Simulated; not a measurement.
# Charge state 0 of Al_H in AlH3 (R-3c)

Wanted: the geometry of Al_H at charge 0 in AlH3 (R-3c), and the states that it brings. We take a cell of 64 host atoms with 1 H taken out and 1 Al put in.

Main program and level: unnamed code; plane-wave PAW DFT, r2SCAN; relaxation and single points of a defect supercell.

### Step 1. The structure

The cell holds 64 atoms: 17 Al and 47 H. Its edges and angles: a = 9.364 Å, b = 9.364 Å, c = 9.364 Å, α = 56.5°, β = 56.5°, γ = 56.5°. It derives from AlH3 (space group R-3c). Nearest the centre at fractional (0.375, 0.561, 0.689): Al28 at 0.00 Å, Al25 at 1.71 Å, Al58 at 1.71 Å, H31 at 2.41 Å, H23 at 2.41 Å, H29 at 2.41 Å, H13 at 2.41 Å, H32 at 2.42 Å.

Structure file:

```xyz
64
Lattice="4.4328 2.5593 7.8409 -4.4328 2.5593 7.8409 0.0000 -5.1186 7.8409" Properties=species:S:1:pos:R:3 pbc="T T T"
Al    0.0000    0.0000    5.8806
Al    0.0000    0.0000    0.0000
H    -0.8260    1.1286    4.9005
H     1.3904    0.1510    4.9005
H     0.5644    1.2796    6.8608
H    -1.3904   -0.1510    6.8608
H     0.8260   -1.1286    6.8608
H    -0.5644   -1.2796    4.9005
Al    0.0000   -2.5593    9.8011
Al    0.0000   -2.5593    3.9204
H    -0.8260   -1.4307    8.8210
H     1.3904   -2.4083    8.8210
H     0.5644   -1.2796   10.7812
H    -1.3904   -2.7103   10.7812
H     0.8260   -3.6879   10.7812
H    -0.5644   -3.8389    8.8210
Al   -2.2164    1.2796    9.8011
Al   -2.2164    1.2796    3.9204
H    -3.0424    2.4083    8.8210
H    -0.8260    1.4307    8.8210
H    -1.6520    2.5593   10.7812
H    -3.6068    1.1286   10.7812
H    -1.3904    0.1510   10.7812
H    -2.7808    0.0000    8.8210
Al   -2.2164   -1.2796   13.7215
Al   -2.2164   -1.2796    7.8409
H    -3.0424   -0.1510   12.7414
Al   -0.8260   -1.1286   12.7414
H    -1.6520    0.0000   14.7016
H    -3.6068   -1.4307   14.7016
H    -1.3904   -2.4083   14.7016
H    -2.7808   -2.5593   12.7414
Al    2.2164    1.2796    9.8011
Al    2.2164    1.2796    3.9204
H     1.3904    2.4083    8.8210
H     3.6068    1.4307    8.8210
H     2.7808    2.5593   10.7812
H     0.8260    1.1286   10.7812
H     3.0424    0.1510   10.7812
H     1.6520    0.0000    8.8210
Al    2.2164   -1.2796   13.7215
Al    2.2164   -1.2796    7.8409
H     1.3904   -0.1510   12.7414
H     3.6068   -1.1286   12.7414
H     2.7808    0.0000   14.7016
H     0.8260   -1.4307   14.7016
H     3.0424   -2.4083   14.7016
H     1.6520   -2.5593   12.7414
Al    0.0000    2.5593   13.7215
Al    0.0000    2.5593    7.8409
H    -0.8260    3.6879   12.7414
H     1.3904    2.7103   12.7414
H     0.5644    3.8389   14.7016
H    -1.3904    2.4083   14.7016
H     0.8260    1.4307   14.7016
H    -0.5644    1.2796   12.7414
Al    0.0000    0.0000   17.6419
Al    0.0000    0.0000   11.7613
H    -0.8260    1.1286   16.6618
H     1.3904    0.1510   16.6618
H     0.5644    1.2796   18.6220
H    -1.3904   -0.1510   18.6220
H     0.8260   -1.1286   18.6220
H    -0.5644   -1.2796   16.6618
```

Screening for the image-charge correction: ε∞ = (4.62, 4.62, 4.82), ε0 = (11.29, 11.29, 13.67), computed on the host (DFPT, PBEsol, on the r2SCAN cell), and a cell off the functional's own equilibrium shifts the ionic part.

The cell's shortest repeat is 8.9 Å.

### Step 2. Relaxing the atoms, r2SCAN

Random displacements of about 0.05 Å break the site symmetry at the start, so that the relaxation can reach a distorted minimum if there is one. Forces are taken at the zone centre alone.

Contents of q0.relax/input.yaml:

```yaml
crystal:
  lattice:
    - [2.21641367, 1.27964705, 3.92043063]
    - [-2.21641367, 1.27964705, 3.92043063]
    - [0.0, -2.55929405, 3.92043065]
  atoms:
    - { symbol: Al, position: [0.5, 0.5, 0.5] }
    - { symbol: Al, position: [0.0, 0.0, 0.0] }
    - { symbol: H, position: [0.37732822, 0.75, 0.12267178] }
    - { symbol: H, position: [0.75, 0.12267178, 0.37732822] }
    - { symbol: H, position: [0.87732822, 0.62267178, 0.25] }
    - { symbol: H, position: [0.25, 0.87732822, 0.62267178] }
    - { symbol: H, position: [0.62267178, 0.25, 0.87732822] }
    - { symbol: H, position: [0.12267178, 0.37732822, 0.75] }
  supercell: [2, 2, 2]
  defects: [{ substitution: { at: 27, symbol: Al } }]
basis:
  ecutwfc: 500
  xc_grid: 2
hamiltonian:
  xc: r2scan
kpoints:
  mp_grid: { grid: [1, 1, 1] }
scf:
  occupations: { method: fixed }
  max_iter: 100
output:
  forces: true
  charged_corrections:
    epsilon: [4.62, 4.62, 4.82]
    static_epsilon: [11.29, 11.29, 13.67]
relax:
  f_tol: 0.02
  max_steps: 80
  random_displacement: { amplitude: 0.05, seed: 7288 }
checkpoint:
  write: "../q0.relax.run"
  compress: false
  write_wavefunctions: true
  write_every: 100000
```

On the command line:

```console
> dft run input.yaml --threads 2 --pin off --max-ram 3768MiB --backend cpu --events-out ev --progress --plain --runs-dir out
```

Numbers of over 12 decimals in the logs are rounded to 6 here.

Output:

```text
[... repeated set-up lines and file paths are left out, and long positions are rounded to six places ...]
Engine: dft, x86_64-unknown-linux-gnu
Pseudopotentials: kind: paw
Pseudopotential: Al, paw, valence charge 3, recommended cutoff 500 eV (meta_gga), Al.paw
Pseudopotential: H, paw, valence charge 1, recommended cutoff 500 eV (meta_gga), H.paw
Functional definition: r2SCAN
  parameter k0 = 0.174
  parameter k1 = 0.065
  parameter a1 = 4.9479
  exchange = r2scan_x(k0 = k0, k1 = k1, a1 = a1)
  correlation = r2scan_c
Crystal: 64 atoms, lattice volume = 533.723 Å³
Basis set: ecut = 500 eV, 13541 PW (Γ), exchange–correlation on 144×144×144 points (8 copies of the dense FFT grid, shifted against one another)
Bands: 113, of which v1, the nominal top of the filled ones, is band 49 counted from 1 (48 counted from 0)
Symmetry: 1 space group operations
k-points: 1
Non-local potential: Al, projectors of the file, l = 0: 2, l = 1: 2, l = 2: 1
Non-local potential: H, projectors of the file, l = 0: 2, l = 1: 1
PAW form: soft (Blöchl's): semilocal exchange-correlation on the pseudo side does not see the compensation charge
PAW frozen core: Al, regenerated for the run's functional (the file was generated under x = pbe(κ = 0.804, μ = 0.219515), c = pbe(β = 0.066725))
PAW one-centre angular grid: Al, 302 points (default); XC on 160 Gauss nodes
PAW one-centre angular grid: H, 302 points (default); XC on 160 Gauss nodes
Initial density: superposition of atomic densities (neutral atoms: chi_scale 0, normalization atom), corrected by the library's trained network
Initial wavefunctions: pseudopotential atomic-orbital guess
Functional: x = r2scan, c = r2scan; τ floored in thin density (d = 2e-4 eV/Å³)
SCF iter   1: F=—  HF=-9922.243291 eV  |F-HF|=—  |Δ(HF+E_count)|=         —  Δρ=6.09e-3  dr2=3.09e-1  dr2_τ=3.00e-1  ethr=1.77e-3  ⟨swp⟩=4.0  Hψ=385  notcnv=0  defer=61
preconditioner: auto → Resta (q_TF=auto, 2.057 Å⁻¹)  ε∞=2.7  [insulator: Δε(μ)=1.109 eV  Ē_g=12.238 eV  n_scr=70 (ndim 8)  ℏωp=15.9 eV  f_vac=0.000  ε∞_Penn≈2.7]
SCF iter   2: F=—  HF=-9922.491012 eV  |F-HF|=—  |Δ(HF+E_count)|=   2.48e-1  Δρ=4.83e-3  dr2=1.30e-1  dr2_τ=1.50e-3  ethr=3.16e-4  ⟨swp⟩=3.0  Hψ=174  notcnv=0  defer=61
SCF iter   3: F=—  HF=-9922.494079 eV  |F-HF|=—  |Δ(HF+E_count)|=   3.07e-3  Δρ=1.19e-3  dr2=1.93e-2  dr2_τ=2.08e-4  ethr=1.33e-4  ⟨swp⟩=3.0  Hψ=82  notcnv=0  defer=62
SCF iter   4: F=—  HF=-9922.492552 eV  |F-HF|=—  |Δ(HF+E_count)|=   1.53e-3  Δρ=4.95e-4  dr2=8.74e-4  dr2_τ=2.61e-5  ethr=1.97e-5  ⟨swp⟩=3.0  Hψ=88  notcnv=0  defer=62
SCF iter   5: F=—  HF=-9922.492868 eV  |F-HF|=—  |Δ(HF+E_count)|=   3.16e-4  Δρ=1.35e-4  dr2=9.90e-5  dr2_τ=2.02e-6  ethr=8.91e-7  ⟨swp⟩=3.0  Hψ=163  notcnv=0  defer=62
SCF iter   6: F=-9922.492900 eV  HF=-9922.492900 eV  |F-HF|=3.88e-7  |Δ(HF+E_count)|=   3.23e-5  Δρ=1.72e-5  dr2=2.13e-6  dr2_τ=4.80e-8  ethr=1.02e-8  ⟨swp⟩=4.0  Hψ=319  notcnv=0
SCF 1 converged in 6 iterations: F = -9922.492900 eV  dr2 = 2.13e-6
  greatest PAW one-centre occupation: 0.744 electrons in one spin orbital (limit 2), on the Al atom at site 27 (counted from 0), in its partial waves of l = 0
relax step   1: F+E_penalty+E_count = -9922.49289952 eV  Δ(F+E_penalty+E_count) = +0.000e0 eV  max|allowed force component| = 1.798e1 eV/Å  Δτ_max = 0.0000 Å  (6 SCF iters, dr2 threshold 1.00e-5 eV, accepted)
[... the SCF cycles and remarks between the steps are left out from here to the last step ...]
relax step   2: F+E_penalty+E_count = -9930.27515899 eV  Δ(F+E_penalty+E_count) = -7.782e0 eV  max|allowed force component| = 7.799e0 eV/Å  Δτ_max = 0.1949 Å  (5 SCF iters, dr2 threshold 1.00e-4 eV, accepted)
relax step   3: F+E_penalty+E_count = -9933.80832796 eV  Δ(F+E_penalty+E_count) = -3.533e0 eV  max|allowed force component| = 3.092e0 eV/Å  Δτ_max = 0.1948 Å  (6 SCF iters, dr2 threshold 1.00e-4 eV, accepted)
relax step   4: F+E_penalty+E_count = -9934.90149176 eV  Δ(F+E_penalty+E_count) = -1.093e0 eV  max|allowed force component| = 2.122e0 eV/Å  Δτ_max = 0.1948 Å  (5 SCF iters, dr2 threshold 1.00e-4 eV, accepted)
relax step   5: F+E_penalty+E_count = -9935.57359104 eV  Δ(F+E_penalty+E_count) = -6.721e-1 eV  max|allowed force component| = 1.595e0 eV/Å  Δτ_max = 0.1976 Å  (5 SCF iters, dr2 threshold 1.00e-4 eV, accepted)
relax step   6: F+E_penalty+E_count = -9936.03659513 eV  Δ(F+E_penalty+E_count) = -4.630e-1 eV  max|allowed force component| = 1.090e0 eV/Å  Δτ_max = 0.2000 Å  (5 SCF iters, dr2 threshold 1.00e-4 eV, accepted)
relax step   7: F+E_penalty+E_count = -9936.39579211 eV  Δ(F+E_penalty+E_count) = -3.592e-1 eV  max|allowed force component| = 6.059e-1 eV/Å  Δτ_max = 0.1950 Å  (5 SCF iters, dr2 threshold 1.00e-4 eV, accepted)
relax step   8: F+E_penalty+E_count = -9936.67194127 eV  Δ(F+E_penalty+E_count) = -2.761e-1 eV  max|allowed force component| = 3.411e-1 eV/Å  Δτ_max = 0.2000 Å  (5 SCF iters, dr2 threshold 1.00e-4 eV, accepted)
relax step   9: F+E_penalty+E_count = -9936.83610746 eV  Δ(F+E_penalty+E_count) = -1.642e-1 eV  max|allowed force component| = 4.205e-1 eV/Å  Δτ_max = 0.1956 Å  (5 SCF iters, dr2 threshold 3.60e-5 eV, accepted)
relax step  10: F+E_penalty+E_count = -9936.92943770 eV  Δ(F+E_penalty+E_count) = -9.333e-2 eV  max|allowed force component| = 2.410e-1 eV/Å  Δτ_max = 0.1947 Å  (4 SCF iters, dr2 threshold 5.60e-5 eV, accepted)
relax step  11: F+E_penalty+E_count = -9936.97265013 eV  Δ(F+E_penalty+E_count) = -4.321e-2 eV  max|allowed force component| = 1.509e-1 eV/Å  Δτ_max = 0.1161 Å  (5 SCF iters, dr2 threshold 1.91e-5 eV, accepted)
relax step  12: F+E_penalty+E_count = -9936.97412150 eV  Δ(F+E_penalty+E_count) = -1.471e-3 eV  max|allowed force component| = 1.488e-1 eV/Å  Δτ_max = 0.0719 Å  (5 SCF iters, dr2 threshold 7.48e-6 eV, accepted)
relax step  13: F+E_penalty+E_count = -9936.98636312 eV  Δ(F+E_penalty+E_count) = -1.224e-2 eV  max|allowed force component| = 7.525e-2 eV/Å  Δτ_max = 0.0421 Å  (4 SCF iters, dr2 threshold 8.68e-6 eV, accepted)
relax step  14: F+E_penalty+E_count = -9936.98811716 eV  Δ(F+E_penalty+E_count) = -1.754e-3 eV  max|allowed force component| = 2.062e-2 eV/Å  Δτ_max = 0.0165 Å  (4 SCF iters, dr2 threshold 1.45e-6 eV, accepted)
relax step  15: F+E_penalty+E_count = -9936.98835927 eV  Δ(F+E_penalty+E_count) = -2.421e-4 eV  max|allowed force component| = 2.544e-2 eV/Å  Δτ_max = 0.0069 Å  (5 SCF iters, accepted)
SCF iter   1: F=—  HF=-9936.988396 eV  |F-HF|=—  |Δ(HF+E_count)|=         —  Δρ=1.77e-4  dr2=1.36e-4  dr2_τ=7.01e-6  ethr=1.80e-6  ⟨swp⟩=4.0  Hψ=208  notcnv=0  defer=61
SCF iter   2: F=—  HF=-9936.988390 eV  |F-HF|=—  |Δ(HF+E_count)|=   6.22e-6  Δρ=9.47e-5  dr2=3.39e-5  dr2_τ=3.77e-7  ethr=1.39e-7  ⟨swp⟩=1.0  Hψ=121  notcnv=0  defer=58
SCF iter   3: F=—  HF=-9936.988492 eV  |F-HF|=—  |Δ(HF+E_count)|=   1.01e-4  Δρ=9.56e-6  dr2=6.28e-7  dr2_τ=1.09e-8  ethr=3.46e-8  ⟨swp⟩=2.0  Hψ=104  notcnv=0  defer=58
SCF iter   4: F=-9936.988492 eV  HF=-9936.988492 eV  |F-HF|=1.96e-8  |Δ(HF+E_count)|=   8.31e-8  Δρ=2.16e-6  dr2=2.02e-8  dr2_τ=4.25e-10  ethr=1.02e-10  ⟨swp⟩=4.0  Hψ=263  notcnv=0
SCF 16 converged in 4 iterations: F = -9936.988492 eV  dr2 = 2.02e-8
relax step  16: F+E_penalty+E_count = -9936.98849164 eV  Δ(F+E_penalty+E_count) = -1.324e-4 eV  max|allowed force component| = 4.648e-3 eV/Å  Δτ_max = 0.0036 Å  (4 SCF iters, accepted)
NSCF: frozen V_eff on 1 k-points
the band table was solved once a step of the walk had ended and its energy, with any forces and stress, was formed, with the checks that follow a solve (803 applications of the Hamiltonian). They found nothing against the state; [...]
iter 1 solved again at ethr=2.06e-11 eV; its pass at ethr=3.10e-3 eV (dr2=2.02e-8 eV) is discarded
SCF iter   1: F=—  HF=-9936.988492 eV  |F-HF|=—  |Δ(HF+E_count)|=         —  Δρ=2.16e-6  dr2=2.02e-8  dr2_τ=4.25e-10  ethr=2.06e-11  ⟨swp⟩=1.0  Hψ=314  notcnv=0
SCF iter   2: F=-9936.988492 eV  HF=-9936.988492 eV  |F-HF|=7.29e-9  |Δ(HF+E_count)|=   1.56e-8  Δρ=1.31e-6  dr2=7.44e-9  dr2_τ=1.59e-10  ethr=2.06e-11  ⟨swp⟩=3.0  Hψ=200  notcnv=0
SCF 17 converged in 2 iterations: F = -9936.988492 eV  dr2 = 7.44e-9
NSCF: frozen V_eff on 1 k-points
the band table was solved once a step of the walk had ended and its energy, with any forces and stress, was formed, with the checks that follow a solve (460 applications of the Hamiltonian). They found nothing against the state; [...]
SCF converged after 2 iterations
Free energy (F): -9936.988492 eV
Harris-Foulkes:  -9936.988492 eV  (|F-HF|=7.29e-9)
Internal energy: -9936.988492 eV  (E = F + TS)
E sigma→0 (E₀):  -9936.988492 eV
Fermi energy:    4.048256 eV
--- Per-component energies (eV) ---
  E_band       = -194.259586
  E_kinetic    = 1090.930597
  E_local      = -713.703184  (includes V_loc(G=0)·N_el)
  E_nonlocal   = 233.796093
  E_hartree    = 193.495287
  E_xc         = -1070.632219
  E_vxc        = -1146.853701  (∫ρ·V_xc dr)
  E_paw        = -8069.608139  (= ΣΔE_a)
  E_vpaw       = -92.878056  (= ΣTr[D̂ρ^β])
  E_aug_tail   = -0.022539  (compensation charges beyond the density's cutoff)
  E_vtau       = 47.480562  (kinetic-family band-sum trace: ∫τ·v_τ [+ j·A + Jᵃ·Aᵃ] dr)
  E_ewald      = -1600.222551
  E_core_change = -1.021837  (= ΣΔE_core)
  E_smearing   = -0.000000  (= −TS)
  E_closure    = -0.000000  (closes the sum)
  Σ components = -9936.988492   (vs F -9936.988492, Δ=0.00e0)
--- Forces (eV/Å), atoms counted from 1 ---
  atom   1  Al    -0.00170049     0.00189570    -0.00146868
  atom   2  Al    -0.00034586    -0.00200598    -0.00030181
  [... 10 atoms left out ...]
  atom  13  H     -0.00017502     0.00177310     0.00117190
  [... 9 atoms left out ...]
  atom  23  H     -0.00004736    -0.00015744    -0.00048413
  [... 1 atom left out ...]
  atom  25  Al     0.00091802    -0.00051878    -0.00091757
  [... 1 atom left out ...]
  atom  27  H     -0.00067036     0.00062424    -0.00002795
  atom  28  Al    -0.00033622     0.00274384    -0.00154258
  atom  29  H      0.00002665     0.00086861     0.00088207
  [... 1 atom left out ...]
  atom  31  H      0.00042516    -0.00059938     0.00066635
  atom  32  H     -0.00072900     0.00001372    -0.00046643
  [... 10 atoms left out ...]
  atom  43  H     -0.00034244     0.00018293    -0.00038663
  [... 14 atoms left out ...]
  atom  58  Al     0.00066275    -0.00019958    -0.00039141
  [... 6 atoms left out ...]
  max |Σ_I F_I| component: 1.09e-4 eV/Å
--- Band table (eV) ---
  k-point 0: bands = ["-8.0484", "-6.4683", "-5.7449", "-5.6057", [... 105 left out ...] "13.3803", "13.3972", "13.5602", "13.6318"]
--- Relaxed structure (16 steps of the walk, 16 accepted, 0 SCFs on fresh bases) ---
  F+E_penalty+E_count = -9936.98849164 eV   max|allowed force component| = 4.648e-3 eV/Å
  atoms:
    - { symbol: Al, position: [0.255761, 0.248818, 0.258205] }
    - { symbol: Al, position: [0.001271, -0.005956, -0.002040] }
    [... 10 atoms left out ...]
    - { symbol: H, position: [0.431406, 0.314344, 0.632053] }
    [... 9 atoms left out ...]
    - { symbol: H, position: [0.306311, 0.631425, 0.443044] }
    [... 1 atom left out ...]
    - { symbol: Al, position: [0.260571, 0.735538, 0.749882] }
    [... 1 atom left out ...]
    - { symbol: H, position: [0.193559, 0.868985, 0.560770] }
    - { symbol: Al, position: [0.342137, 0.375946, 0.825576] }
    - { symbol: H, position: [0.451549, 0.798094, 0.617417] }
    [... 1 atom left out ...]
    - { symbol: H, position: [0.308491, 0.627028, 0.948055] }
    - { symbol: H, position: [0.057715, 0.684847, 0.883502] }
    [... 10 atoms left out ...]
    - { symbol: H, position: [0.689297, 0.383547, 0.556741] }
    [... 14 atoms left out ...]
    - { symbol: Al, position: [0.505672, 0.521429, 0.482338] }
    [... 6 atoms left out ...]
```

It took 2.8 min on 2 threads of Intel Xeon Platinum 8259CL at 2.50GHz (Skylake/Cascade Lake), shared host; peak memory 0.84 GiB; 5.1 min of CPU time.

Step by step:

```tsv
step	energy less that of the first step (eV)	largest force component (eV/Å)
1	0.0000	17.9849
2	-7.7823	7.7988
3	-11.3154	3.0922
4	-12.4086	2.1220
5	-13.0807	1.5949
6	-13.5437	1.0898
7	-13.9029	0.6059
8	-14.1790	0.3411
9	-14.3432	0.4205
10	-14.4365	0.2410
11	-14.4798	0.1509
12	-14.4812	0.1488
13	-14.4935	0.0753
14	-14.4952	0.0206
15	-14.4955	0.0254
16	-14.4956	0.0046
```

The atoms that moved most (Å, from the sites as typed, ahead of the random displacement, the mean shift of all atoms taken out):

```tsv
atom	dx	dy	dz	length
Al28	0.680	-1.259	-0.638	1.566
Al9	0.024	0.035	-0.313	0.316
Al18	-0.203	-0.093	-0.021	0.224
H15	-0.099	0.135	0.128	0.210
H56	-0.161	0.081	0.057	0.189
Al58	-0.066	0.160	0.074	0.188
H12	0.107	-0.088	-0.082	0.161
H11	0.017	0.145	-0.063	0.159
```

The largest force component ends at 0.0046 eV/Å, within the tolerance of 0.02 eV/Å. The energy fell by 14.50 eV, counted from the randomly displaced start.

Neighbours of Al28 at the end:

```tsv
atom	distance (Å)
H3	1.768
H14	1.780
H48	1.783
H13	1.807
H15	1.884
Al58	2.563
Al9	2.624
H32	2.718
Al25	2.748
Al18	2.772
```

[end of part 1 of 2]

[Logs are printed without paths, hosts, clocks, repeated set-up lines and the standing remarks that a program may print on its own settings, such as how far it seeks lower states.]

[Hosts, paths, dates, database ids (printed as entryN), source tags and the programs' standing remarks are cut or masked in the printed files.]

[A defect's name tells the site on which it was built; relaxed atoms can leave that site.]

[For some hosts the program warned that the k-mesh of the response run may be too coarse for force constants and the static dielectric constant; such warnings are not shown here.]
